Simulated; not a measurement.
# GaFe3: which magnetic order is lowest

A self-consistent run ends on one state, which hangs on the start. Several orders of GaFe3 are therefore started and their energies compared.

Method: PBEsol; plane-wave spin-polarised DFT, collinear, PAW, self-consistent single point; PAW set soft_1.

## 1. Set-up

It takes space group Pm-3m (No. 221, cubic). Conventional cell: a = 3.701 Å, b = 3.701 Å, c = 3.701 Å, α = 90.00°, β = 90.00°, γ = 90.00°. Ga has 12 Fe at 2.62 Å nearest. Fe has 4 Ga at 2.62 Å and 8 Fe at 2.62 Å nearest. Farther neighbours are not listed.

## 2. Order 1, typed as ferro +++

The density is converged from the given moments; the state reached depends on that start.

All moments start parallel, the simplest order.

Input file input.yaml:

```yaml
crystal:
  lattice:
    - [3.701, 0.0, 0.0]
    - [0.0, 3.701, 0.0]
    - [0.0, 0.0, 3.701]
  atoms:
    - { symbol: Ga, position: [0.0, 0.0, 0.0] }
    - { symbol: Fe, position: [0.0, 0.5, 0.5], spin: 2.8 }
    - { symbol: Fe, position: [0.5, 0.0, 0.5], spin: 2.8 }
    - { symbol: Fe, position: [0.5, 0.5, 0.0], spin: 2.8 }
magnetization:
  spin_polarized: true
kpoints:
  mp_grid: { grid: [10, 10, 10] }
hamiltonian:
  xc: pbesol
  pseudopotentials: { kind: paw, paw: { folder: soft_1 }, xc_functional: pbe }
scf:
  occupations: { method: fermi_dirac, width: 0.1 }
  lower_state_search: "off"
checkpoint:
  write: ground.run
  compress: false
  write_wavefunctions: false
  write_every: 100000
```

Launch:

```bash
dft run input.yaml --threads 4 --pin off --max-ram 8192MiB --backend cpu --events-out ev --progress --plain --runs-dir out
```

Numbers of over 12 decimals in the logs are rounded to 6 here.

The program printed:

```text
Engine: dft, x86_64-unknown-linux-gnu
Pseudopotentials: kind: paw
Pseudopotential: Ga, paw, valence charge 13, recommended cutoff 420 eV (normal), soft_1/Ga.paw
Pseudopotential: Fe, paw, valence charge 16, recommended cutoff 420 eV (normal), soft_1/Fe.paw
Functional definition: PBEsol
  exchange = pbesol_x
  correlation = pbesol_c
Crystal: 4 atoms, lattice volume = 50.694 Å³
Basis set: ecut = 420 eV, 1021 PW (Γ)
Bands: 42, of which v1, the nominal top of the filled ones, is band 31 counted from 1 (30 counted from 0)
Symmetry: 48 space group operations
Space group: Pm-3m (ITA 221), of the structure as read, at distance tolerance 3.7e-5 Å
Magnetic group: BNS 221.92 (UNI 1594), of the structure as read, at distance tolerance 3.7e-5 Å
k-points: 56 of 1000
Non-local potential: Ga, projectors of the file, l = 0: 2, l = 1: 2, l = 2: 3, l = 3: 1
Non-local potential: Fe, projectors of the file, l = 0: 3, l = 1: 2, l = 2: 3, l = 3: 1
PAW form: soft (Blöchl's): semilocal exchange-correlation on the pseudo side does not see the compensation charge
PAW frozen core: Ga, regenerated for the run's functional, and the local potential with it (the file was generated under x = pbe(κ = 0.804, μ = 0.219515), c = pbe(β = 0.066725))
PAW frozen core: Fe, regenerated for the run's functional, and the local potential with it (the file was generated under x = pbe(κ = 0.804, μ = 0.219515), c = pbe(β = 0.066725))
PAW one-centre angular grid: Ga, 590 points (default); XC on 64 Gauss nodes
PAW one-centre angular grid: Fe, 590 points (default); XC on 64 Gauss nodes
Initial density: superposition of atomic densities (chi_scale 0.1, normalization cell)
Starting moments: Σ|m| = 8.4 μB on 3 of 4 sites
Initial wavefunctions: pseudopotential atomic-orbital guess
Functional: x = pbesol(κ = 0.804, μ = 0.123457), c = pbesol(β = 0.046)
iter 1 solved again at ethr=1.72e-3 eV; its pass at ethr=3.10e-3 eV (dr2=1.05e0 eV) is discarded
SCF iter   1: F=—  HF=-17089.995668 eV  |F-HF|=—  |Δ(HF+E_count)|=         —  Δρ=3.68e-2 (↑3.68e-2 ↓3.50e-2)  dr2=1.05e0  dr2_m=4.09e-1  M=7.131 μB ∫|m|=7.358 μB  β_m=0.30  ethr=1.72e-3  ⟨swp⟩=1.6  Hψ=21767  notcnv=0
preconditioner: auto → Kerker (q_TF=auto, 2.814 Å⁻¹)  [metal: Δε(μ)=0.013 eV  Ē_g=10.488 eV  σ=0.100 eV  W_gap=0.03  n_scr=18 (ndim 8)  ℏωp=31.7 eV  f_vac=0.000  D(μ)=2.08/eV (n_scr^D=18)]
spin=Collinear: Kerker preconditioning applied to the charge; magnetization (m = ρ↑ − ρ↓) channel mixes plain (no charge-response kernel on spin).
SCF iter   2: F=—  HF=-17090.060087 eV  |F-HF|=—  |Δ(HF+E_count)|=   6.44e-2  Δρ=2.73e-2 (↑2.73e-2 ↓2.58e-2)  dr2=6.04e-1  dr2_m=2.03e-1  M=7.104 μB ∫|m|=7.385 μB  β_m=0.30  ethr=1.72e-3  ⟨swp⟩=2.0  Hψ=7907  notcnv=0
SCF iter   3: F=—  HF=-17090.019133 eV  |F-HF|=—  |Δ(HF+E_count)|=   4.10e-2  Δρ=1.56e-2 (↑1.38e-2 ↓1.56e-2)  dr2=4.90e-2  dr2_m=8.99e-2  M=7.101 μB ∫|m|=7.433 μB  β_m=0.30  ethr=9.90e-4  ⟨swp⟩=2.7  Hψ=8335  notcnv=0  defer=50
SCF iter   4: F=—  HF=-17090.072769 eV  |F-HF|=—  |Δ(HF+E_count)|=   5.36e-2  Δρ=1.06e-2 (↑9.89e-3 ↓1.06e-2)  dr2=1.03e-2  dr2_m=4.61e-2  M=7.086 μB ∫|m|=7.457 μB  β_m=1.00  ethr=8.04e-5  ⟨swp⟩=2.0  Hψ=6630  notcnv=0  defer=69
SCF iter   5: F=—  HF=-17090.143492 eV  |F-HF|=—  |Δ(HF+E_count)|=   7.07e-2  Δρ=3.36e-3 (↑3.36e-3 ↓1.97e-3)  dr2=2.30e-3  dr2_m=2.30e-3  M=7.053 μB ∫|m|=7.529 μB  β_m=1.00  ethr=1.68e-5  ⟨swp⟩=2.0  Hψ=8978  notcnv=0  defer=77
SCF iter   6: F=—  HF=-17090.144094 eV  |F-HF|=—  |Δ(HF+E_count)|=   6.01e-4  Δρ=6.44e-4 (↑5.25e-4 ↓6.44e-4)  dr2=1.87e-4  dr2_m=1.13e-4  M=7.046 μB ∫|m|=7.546 μB  β_m=1.00  ethr=3.78e-6  ⟨swp⟩=2.5  Hψ=7715  notcnv=0  defer=77
SCF iter   7: F=—  HF=-17090.148068 eV  |F-HF|=—  |Δ(HF+E_count)|=   3.97e-3  Δρ=4.73e-4 (↑4.00e-4 ↓4.73e-4)  dr2=1.96e-4  dr2_m=5.32e-6  M=7.043 μB ∫|m|=7.548 μB  β_m=0.30  ethr=3.07e-7  ⟨swp⟩=2.0  Hψ=7515  notcnv=0  defer=77
Mixer restart at iter 7: flushing history
spin-set hold released at iteration 7 (site moments contracting): the magnetisation degrees of freedom join the quasi-Newton model from the next iteration; the mixer history was flushed
SCF iter   8: F=—  HF=-17090.150678 eV  |F-HF|=—  |Δ(HF+E_count)|=   2.61e-3  Δρ=3.70e-4 (↑3.36e-4 ↓3.70e-4)  dr2=1.23e-4  dr2_m=9.82e-6  M=7.041 μB ∫|m|=7.547 μB  β_m=0.65  ethr=3.07e-7  ⟨swp⟩=2.6  Hψ=7037  notcnv=0  defer=77
SCF iter   9: F=—  HF=-17090.153451 eV  |F-HF|=—  |Δ(HF+E_count)|=   2.77e-3  Δρ=2.38e-4 (↑2.38e-4 ↓1.80e-4)  dr2=1.91e-5  dr2_m=1.43e-5  M=7.036 μB ∫|m|=7.544 μB  β_m=0.82  ethr=2.02e-7  ⟨swp⟩=2.0  Hψ=8096  notcnv=0  defer=77
SCF iter  10: F=—  HF=-17090.153470 eV  |F-HF|=—  |Δ(HF+E_count)|=   1.94e-5  Δρ=1.87e-4 (↑1.11e-4 ↓1.87e-4)  dr2=2.97e-5  dr2_m=1.02e-6  M=7.036 μB ∫|m|=7.543 μB  β_m=0.74  ethr=3.13e-8  ⟨swp⟩=2.0  Hψ=7546  notcnv=0  defer=78
SCF iter  11: F=—  HF=-17090.153464 eV  |F-HF|=—  |Δ(HF+E_count)|=   6.34e-6  Δρ=7.95e-5 (↑7.95e-5 ↓2.52e-5)  dr2=2.32e-6  dr2_m=9.12e-7  M=7.035 μB ∫|m|=7.542 μB  β_m=0.78  ethr=3.13e-8  ⟨swp⟩=2.0  Hψ=7549  notcnv=0  defer=78
SCF iter  12: F=—  HF=-17090.153464 eV  |F-HF|=—  |Δ(HF+E_count)|=   2.27e-8  Δρ=4.00e-5 (↑2.51e-5 ↓4.00e-5)  dr2=1.86e-6  dr2_m=3.66e-8  M=7.035 μB ∫|m|=7.542 μB  β_m=0.65  ethr=3.80e-9  ⟨swp⟩=2.0  Hψ=7563  notcnv=0  defer=78
SCF iter  13: F=—  HF=-17090.153463 eV  |F-HF|=—  |Δ(HF+E_count)|=   6.56e-7  Δρ=1.34e-5 (↑6.39e-6 ↓1.34e-5)  dr2=2.35e-7  dr2_m=8.09e-9  M=7.035 μB ∫|m|=7.542 μB  β_m=0.74  ethr=3.04e-9  ⟨swp⟩=2.0  Hψ=5145  notcnv=0  defer=78
SCF iter  14: F=-17090.153463 eV  HF=-17090.153463 eV  |F-HF|=9.00e-9  |Δ(HF+E_count)|=   3.26e-8  Δρ=4.57e-6 (↑4.57e-6 ↓2.20e-6)  dr2=1.72e-8  dr2_m=1.35e-9  M=7.035 μB ∫|m|=7.542 μB  ethr=1.64e-10  ⟨swp⟩=2.5  Hψ=9192  notcnv=0
SCF 1 converged in 14 iterations: F = -17090.153463 eV  dr2 = 1.72e-8
  greatest PAW one-centre occupation: 1.001 electrons in one spin orbital (limit 2), on the Fe atom at site 3 (counted from 0), in its partial waves of l = 1
SCF converged after 14 iterations
Magnetization: 7.0351 μB (34.0175 up, 26.9825 down)
Absolute magnetization: 7.5465 μB (∫|ρ↑−ρ↓|, with the PAW one-centre terms)
Spin contamination: 0.1485 ħ² per cell (⟨S²⟩ above its minimum at these occupations)
Per-site moments (μB) at R_I (Å): [(-0.107108, 1.079513), (2.410562, 1.079513), (2.410562, 1.079513), (2.410562, 1.079513)]
Free energy (F): -17090.153463 eV
Harris-Foulkes:  -17090.153463 eV  (|F-HF|=9.00e-9)
Internal energy: -17090.084482 eV  (E = F + TS)
E sigma→0 (E₀):  -17090.118972 eV
Entropy (-TS):   -0.068981 eV (-17.245 meV/atom)
Fermi energy:    16.008754 eV
--- Per-component energies (eV) ---
  E_band       = -708.902379
  E_kinetic    = 1100.152415
  E_local      = -7772.089342  (includes V_loc(G=0)·N_el)
  E_nonlocal   = 783.943704
  E_hartree    = 3519.597717
  E_xc         = -391.523643
  E_vxc        = -479.952918  (∫ρ·V_xc dr)
  E_paw        = -6004.809740  (= ΣΔE_a)
  E_vpaw       = -1380.158795  (= ΣTr[D̂ρ^β])
  E_aug_tail   = -0.003250  (compensation charges beyond the density's cutoff)
  E_ewald      = -8326.752927
  E_core_change = 1.400585  (= ΣΔE_core)
  E_smearing   = -0.068981  (= −TS)
  E_closure    = -0.000000  (closes the sum)
  Σ components = -17090.153463   (vs F -17090.153463, Δ=0.00e0)
```

It took 2.6 s on 4 threads of Intel Xeon 6975P-C (Granite Rapids), shared host; peak memory 0.51 GiB.

Reading the cycles: dr2 is the Hartree energy of the density residual (eV), the measure of convergence; HF is the Harris–Foulkes estimate of the energy, which meets the free energy F at convergence.

Site moment by atom:

```
atom  site moment (μB)
 Ga1             -0.11
 Fe2              2.41
 Fe3              2.41
 Fe4              2.41
```

The run ends ferromagnetic, with moments up to 2.41 μB.

## 3. Run 2 (ferri ++−)

Now an order with opposed moments, at the same cutoff and smearing.

Changes to input.yaml since step 2:

```diff
@@ -9,3 +9,3 @@
     - { symbol: Fe, position: [0.5, 0.0, 0.5], spin: 2.8 }
-    - { symbol: Fe, position: [0.5, 0.5, 0.0], spin: 2.8 }
+    - { symbol: Fe, position: [0.5, 0.5, 0.0], spin: -2.8 }
 magnetization:
```

The program printed:

```text
[...]
Crystal: 4 atoms, lattice volume = 50.694 Å³
Basis set: ecut = 420 eV, 1021 PW (Γ)
Bands: 42, of which v1, the nominal top of the filled ones, is band 31 counted from 1 (30 counted from 0)
Symmetry: 16 space group operations
[...]
k-points: 126 of 1000
[...]
Starting moments: Σ|m| = 8.4 μB on 3 of 4 sites
[...]
SCF iter  24: F=-17089.435987 eV  HF=-17089.435987 eV  |F-HF|=2.08e-8  |Δ(HF+E_count)|=   1.62e-7  Δρ=3.83e-6 (↑3.15e-6 ↓3.83e-6)  dr2=2.26e-8  dr2_m=1.37e-10  M=2.158 μB ∫|m|=6.657 μB  ethr=1.56e-11  ⟨swp⟩=1.2  Hψ=30161  notcnv=0
SCF 1 converged in 24 iterations: F = -17089.435987 eV  dr2 = 2.26e-8
[...]
SCF converged after 24 iterations
an eigenvalue changed by more than its tolerance at an iteration that met the thresholds in force, so the SCF went on 2 times, its first undamped step at iteration 22: the last check found none over its tolerance
Magnetization: 2.1582 μB (31.5791 up, 29.4209 down)
Absolute magnetization: 6.6629 μB (∫|ρ↑−ρ↓|, with the PAW one-centre terms)
[...]
Per-site moments (μB) at R_I (Å): [(-0.023545, 1.079513), (2.151725, 1.079513), (2.151725, 1.079513), (-2.101453, 1.079513)]
Free energy (F): -17089.435987 eV
[...]
Internal energy: -17089.258056 eV  (E = F + TS)
E sigma→0 (E₀):  -17089.347022 eV
Entropy (-TS):   -0.177931 eV (-44.483 meV/atom)
Fermi energy:    16.049167 eV
[...]
```

Run time: 9.5 s. Hardware: 4 threads; peak memory 0.68 GiB; 36 s of CPU time.

Site moment by atom:

```
atom  site moment (μB)
 Ga1             -0.02
 Fe2              2.15
 Fe3              2.15
 Fe4             -2.10
```

The run ends ferrimagnetic, with moments up to 2.15 μB, 179 meV an atom above the first run in free energy.

## 4. Order 3, typed as antiferro q=(1/2,1/2,1/2) +−+−+−

Wavevectors q are in fractions of the reciprocal vectors of the first cell as typed.

This order needs a doubled cell of 8 atoms.

input.yaml, the sections that differ from step 3:

```yaml
crystal:
  lattice:
    - [7.402, 0.0, 0.0]
    - [3.701, 3.701, 0.0]
    - [3.701, 0.0, 3.701]
  atoms:
    - { symbol: Ga, position: [0.0, 0.0, 0.0] }
    - { symbol: Ga, position: [0.5, 0.0, 0.0] }
    - { symbol: Fe, position: [0.5, 0.5, 0.5], spin: 2.8 }
    - { symbol: Fe, position: [0.0, 0.5, 0.5], spin: -2.8 }
    - { symbol: Fe, position: [0.0, 0.0, 0.5], spin: 2.8 }
    - { symbol: Fe, position: [0.5, 0.0, 0.5], spin: -2.8 }
    - { symbol: Fe, position: [0.0, 0.5, 0.0], spin: 2.8 }
    - { symbol: Fe, position: [0.5, 0.5, 0.0], spin: -2.8 }
kpoints:
  mp_grid: { grid: [5, 10, 10] }
# magnetization, hamiltonian, scf, checkpoint: as in step 3
```

The program printed:

```text
[...]
Crystal: 8 atoms, lattice volume = 101.388 Å³
Basis set: ecut = 420 eV, 1989 PW (Γ)
Bands: 84, of which v1, the nominal top of the filled ones, is band 61 counted from 1 (60 counted from 0)
Symmetry: 12 space group operations
[...]
k-points: 58 of 500
[...]
Starting moments: Σ|m| = 16.8 μB on 6 of 8 sites
[...]
Per-site moments (μB) at R_I (Å): [(0.00985986, 1.079513), (-0.00985986, 1.079513), (2.060440, 1.079513), (-2.060440, 1.079513), (2.060440, 1.079513), (-2.060440, 1.079513), (2.060440, 1.079513), (-2.060440, 1.079513)]
Free energy (F): -34179.006388 eV
[...]
Internal energy: -34178.636503 eV  (E = F + TS)
E sigma→0 (E₀):  -34178.821446 eV
Entropy (-TS):   -0.369885 eV (-46.236 meV/atom)
Fermi energy:    15.965185 eV
[...]
[key lines of the parts left out:]
SCF converged after 16 iterations
Magnetization: 0.0000 μB (61.0000 up, 61.0000 down)
```

Elapsed: 6.8 s, on 4 threads; peak memory 0.95 GiB; 26 s of CPU time.

Site moment by atom:

```
atom  site moment (μB)
 Ga1              0.01
 Ga2             -0.01
 Fe3              2.06
 Fe4             -2.06
 Fe5              2.06
 Fe6             -2.06
 Fe7              2.06
 Fe8             -2.06
```

The run ends antiferromagnetic, with moments up to 2.06 μB, 163 meV an atom above the first run in free energy.

## 5. Start 4: antiferro q=(0,1/2,1/2) +−+−+−

A self-consistent run from these starting moments shows which magnetic state they lead to.

The cell is doubled to 8 atoms to hold this order.

This run holds the same structure in another cell (a 7.402 → 3.701 Å, b 5.234 → 7.402 Å, α 60.0 → 45.0°, β 45.0 → 90.0°, γ 45.0 → 90.0°).

input.yaml, the sections that differ from step 4:

```yaml
crystal:
  lattice:
    - [3.701, 0.0, 0.0]
    - [0.0, 7.402, 0.0]
    - [0.0, 3.701, 3.701]
  atoms:
    - { symbol: Ga, position: [0.0, 0.0, 0.0] }
    - { symbol: Ga, position: [0.0, 0.5, 0.0] }
    - { symbol: Fe, position: [0.0, 0.0, 0.5], spin: 2.8 }
    - { symbol: Fe, position: [0.0, 0.5, 0.5], spin: -2.8 }
    - { symbol: Fe, position: [0.5, 0.75, 0.5], spin: 2.8 }
    - { symbol: Fe, position: [0.5, 0.25, 0.5], spin: -2.8 }
    - { symbol: Fe, position: [0.5, 0.25, 0.0], spin: 2.8 }
    - { symbol: Fe, position: [0.5, 0.75, 0.0], spin: -2.8 }
kpoints:
  mp_grid: { grid: [10, 5, 10] }
# magnetization, hamiltonian, scf, checkpoint: as in step 4
```

The program printed:

```text
[...]
Crystal: 8 atoms, lattice volume = 101.388 Å³
Basis set: ecut = 420 eV, 2013 PW (Γ)
Bands: 84, of which v1, the nominal top of the filled ones, is band 61 counted from 1 (60 counted from 0)
Symmetry: 4 space group operations
[...]
k-points: 108 of 500 (time reversal used)
[...]
Starting moments: Σ|m| = 16.8 μB on 6 of 8 sites
[...]
Per-site moments (μB) at R_I (Å): [(0.00308053, 1.079513), (-0.00308053, 1.079513), (2.244280, 1.079513), (-2.244280, 1.079513), (2.203510, 1.079513), (-2.203510, 1.079513), (2.203510, 1.079513), (-2.203510, 1.079513)]
Free energy (F): -34179.197501 eV
[...]
Internal energy: -34178.894153 eV  (E = F + TS)
E sigma→0 (E₀):  -34179.045827 eV
Entropy (-TS):   -0.303348 eV (-37.919 meV/atom)
Fermi energy:    16.037200 eV
[...]
[key lines of the parts left out:]
SCF converged after 20 iterations
Magnetization: 0.0000 μB (61.0000 up, 61.0000 down)
```

Wall time 22 s (4 threads); peak memory 1.3 GiB; 87 s of CPU time.

The run ends antiferromagnetic, with moments up to 2.24 μB, 139 meV an atom above the first run in free energy.

## 6. Start 5: antiferro q=(0,0,1/2) +−−++−

The cell is doubled to 8 atoms to hold this order.

This run holds the same structure in another cell (b 7.402 → 3.701 Å, c 5.234 → 7.402 Å, α 45.0 → 90.0°).

input.yaml, the sections that differ from step 5:

```yaml
crystal:
  lattice:
    - [3.701, 0.0, 0.0]
    - [0.0, 3.701, 0.0]
    - [0.0, 0.0, 7.402]
  atoms:
    - { symbol: Ga, position: [0.0, 0.0, 0.0] }
    - { symbol: Ga, position: [0.0, 0.0, 0.5] }
    - { symbol: Fe, position: [0.0, 0.5, 0.25], spin: 2.8 }
    - { symbol: Fe, position: [0.0, 0.5, 0.75], spin: -2.8 }
    - { symbol: Fe, position: [0.5, 0.0, 0.25], spin: -2.8 }
    - { symbol: Fe, position: [0.5, 0.0, 0.75], spin: 2.8 }
    - { symbol: Fe, position: [0.5, 0.5, 0.0], spin: 2.8 }
    - { symbol: Fe, position: [0.5, 0.5, 0.5], spin: -2.8 }
kpoints:
  mp_grid: { grid: [10, 10, 5] }
# magnetization, hamiltonian, scf, checkpoint: as in step 5
```

The program printed:

```text
[...]
Crystal: 8 atoms, lattice volume = 101.388 Å³
Basis set: ecut = 420 eV, 1993 PW (Γ)
Bands: 84, of which v1, the nominal top of the filled ones, is band 61 counted from 1 (60 counted from 0)
Symmetry: 8 space group operations
[...]
k-points: 63 of 500 (time reversal used)
[...]
Starting moments: Σ|m| = 16.8 μB on 6 of 8 sites
[...]
Per-site moments (μB) at R_I (Å): [(-0.025503, 1.079513), (0.025503, 1.079513), (2.163975, 1.079513), (-2.163975, 1.079513), (-2.163975, 1.079513), (2.163975, 1.079513), (2.203005, 1.079513), (-2.203005, 1.079513)]
Free energy (F): -34178.943756 eV
[...]
Internal energy: -34178.618143 eV  (E = F + TS)
E sigma→0 (E₀):  -34178.780950 eV
Entropy (-TS):   -0.325612 eV (-40.702 meV/atom)
Fermi energy:    16.065431 eV
[...]
[key lines of the parts left out:]
SCF converged after 21 iterations
Magnetization: 0.0000 μB (61.0000 up, 61.0000 down)
```

Run time: 12 s. Hardware: 4 threads; peak memory 0.92 GiB; 48 s of CPU time.

The run ends antiferromagnetic, with moments up to 2.20 μB, 170 meV an atom above the first run in free energy.

## 7. The states side by side

Lowest of the starts tried; no proof of the ground state. Ranking, by row:

```
                     typed order        final state  order kept  energy over the lowest (meV an atom)  energy (meV a magnetic atom)  largest moment (μB)  net moment (μB a cell)  atoms
                       ferro +++      ferromagnetic         yes                                     0                             0                2.411                   7.035      4
  antiferro q=(0,1/2,1/2) +-+-+-  antiferromagnetic         yes                                 138.7                         184.9                2.244                       0      8
antiferro q=(1/2,1/2,1/2) +-+-+-  antiferromagnetic         yes                                 162.6                         216.8                 2.06                       0      8
    antiferro q=(0,0,1/2) +--++-  antiferromagnetic         yes                                 170.4                         227.2                2.203                       0      8
                       ferri ++-      ferrimagnetic         yes                                 179.4                         239.2                2.152                   2.158      4
```

## 8. Check by the couplings

Couplings from a run on the lowest state (constrained moments), the nearest shells, then any above a tenth of the largest J:

```
 pair  distance (Å)  mean J (meV)  range within the shell (meV)
Fe–Fe          2.62          21.2                             0
Fe–Fe          3.70          6.95                           6.8
Fe–Fe          4.53         -1.74                             0
Fe–Fe          5.23       -0.0212                           3.3
Fe–Fe          5.85         0.328                             0
Fe–Fe          6.41         -1.52                             0
Fe–Fe          6.92         0.182                             0
Fe–Fe          7.40         0.356                          0.73
```

With E = −Σ J e·e over ordered pairs, summed pair by pair out to 7.85 Å, the orders cost (meV a magnetic atom):

```
                     typed order  self-consistent  from the couplings
                       ferro +++              0.0                 0.0
  antiferro q=(0,1/2,1/2) +-+-+-            184.9               211.7
antiferro q=(1/2,1/2,1/2) +-+-+-            216.8               215.6
    antiferro q=(0,0,1/2) +--++-            227.2               226.4
                       ferri ++-            239.2               208.6
```

## 9. What came out

```
lowest state found                : ferromagnetic (typed ferro +++)
largest site moment in that state : 2.41 μB
net moment a cell in that state   : 7.04 μB
next state                        : antiferromagnetic, 185 meV a magnetic atom higher
```

What this shows: Of the runs that finished, the ferromagnetic state from the start «ferro +++» lies lowest, with moments up to 2.41 μB, 185 meV a magnetic atom below the next, an antiferromagnetic state. The couplings rank the orders otherwise than the self-consistent runs; why was not tested.

Caveats: Only free energies at a smearing of 0.1 eV are compared; with states at the Fermi level the differences shift at zero width. Only 5 distinct collinear end states were compared; further patterns, canted and longer-period orders are not in the ranking. The cell is a database entry; whether it is the phase that this substance takes at low temperature was not checked, so the results belong to this structure alone. The program's own search for lower states was off in the run that this rests on.

[Logs and program files are shortened in this print: banners, set-up blocks, solver, clock and traceback lines can be left out without a mark of their own.]

[Logs are printed without paths, hosts, clocks, repeated set-up lines and the standing remarks that a program may print on its own settings, such as how far it seeks lower states.]

[Hosts, paths, dates, database ids (printed as entryN), source tags and the programs' standing remarks are cut or masked in the printed files.]

[Where a cell is said to come from a database of computed structures, the database is the Materials Project.]
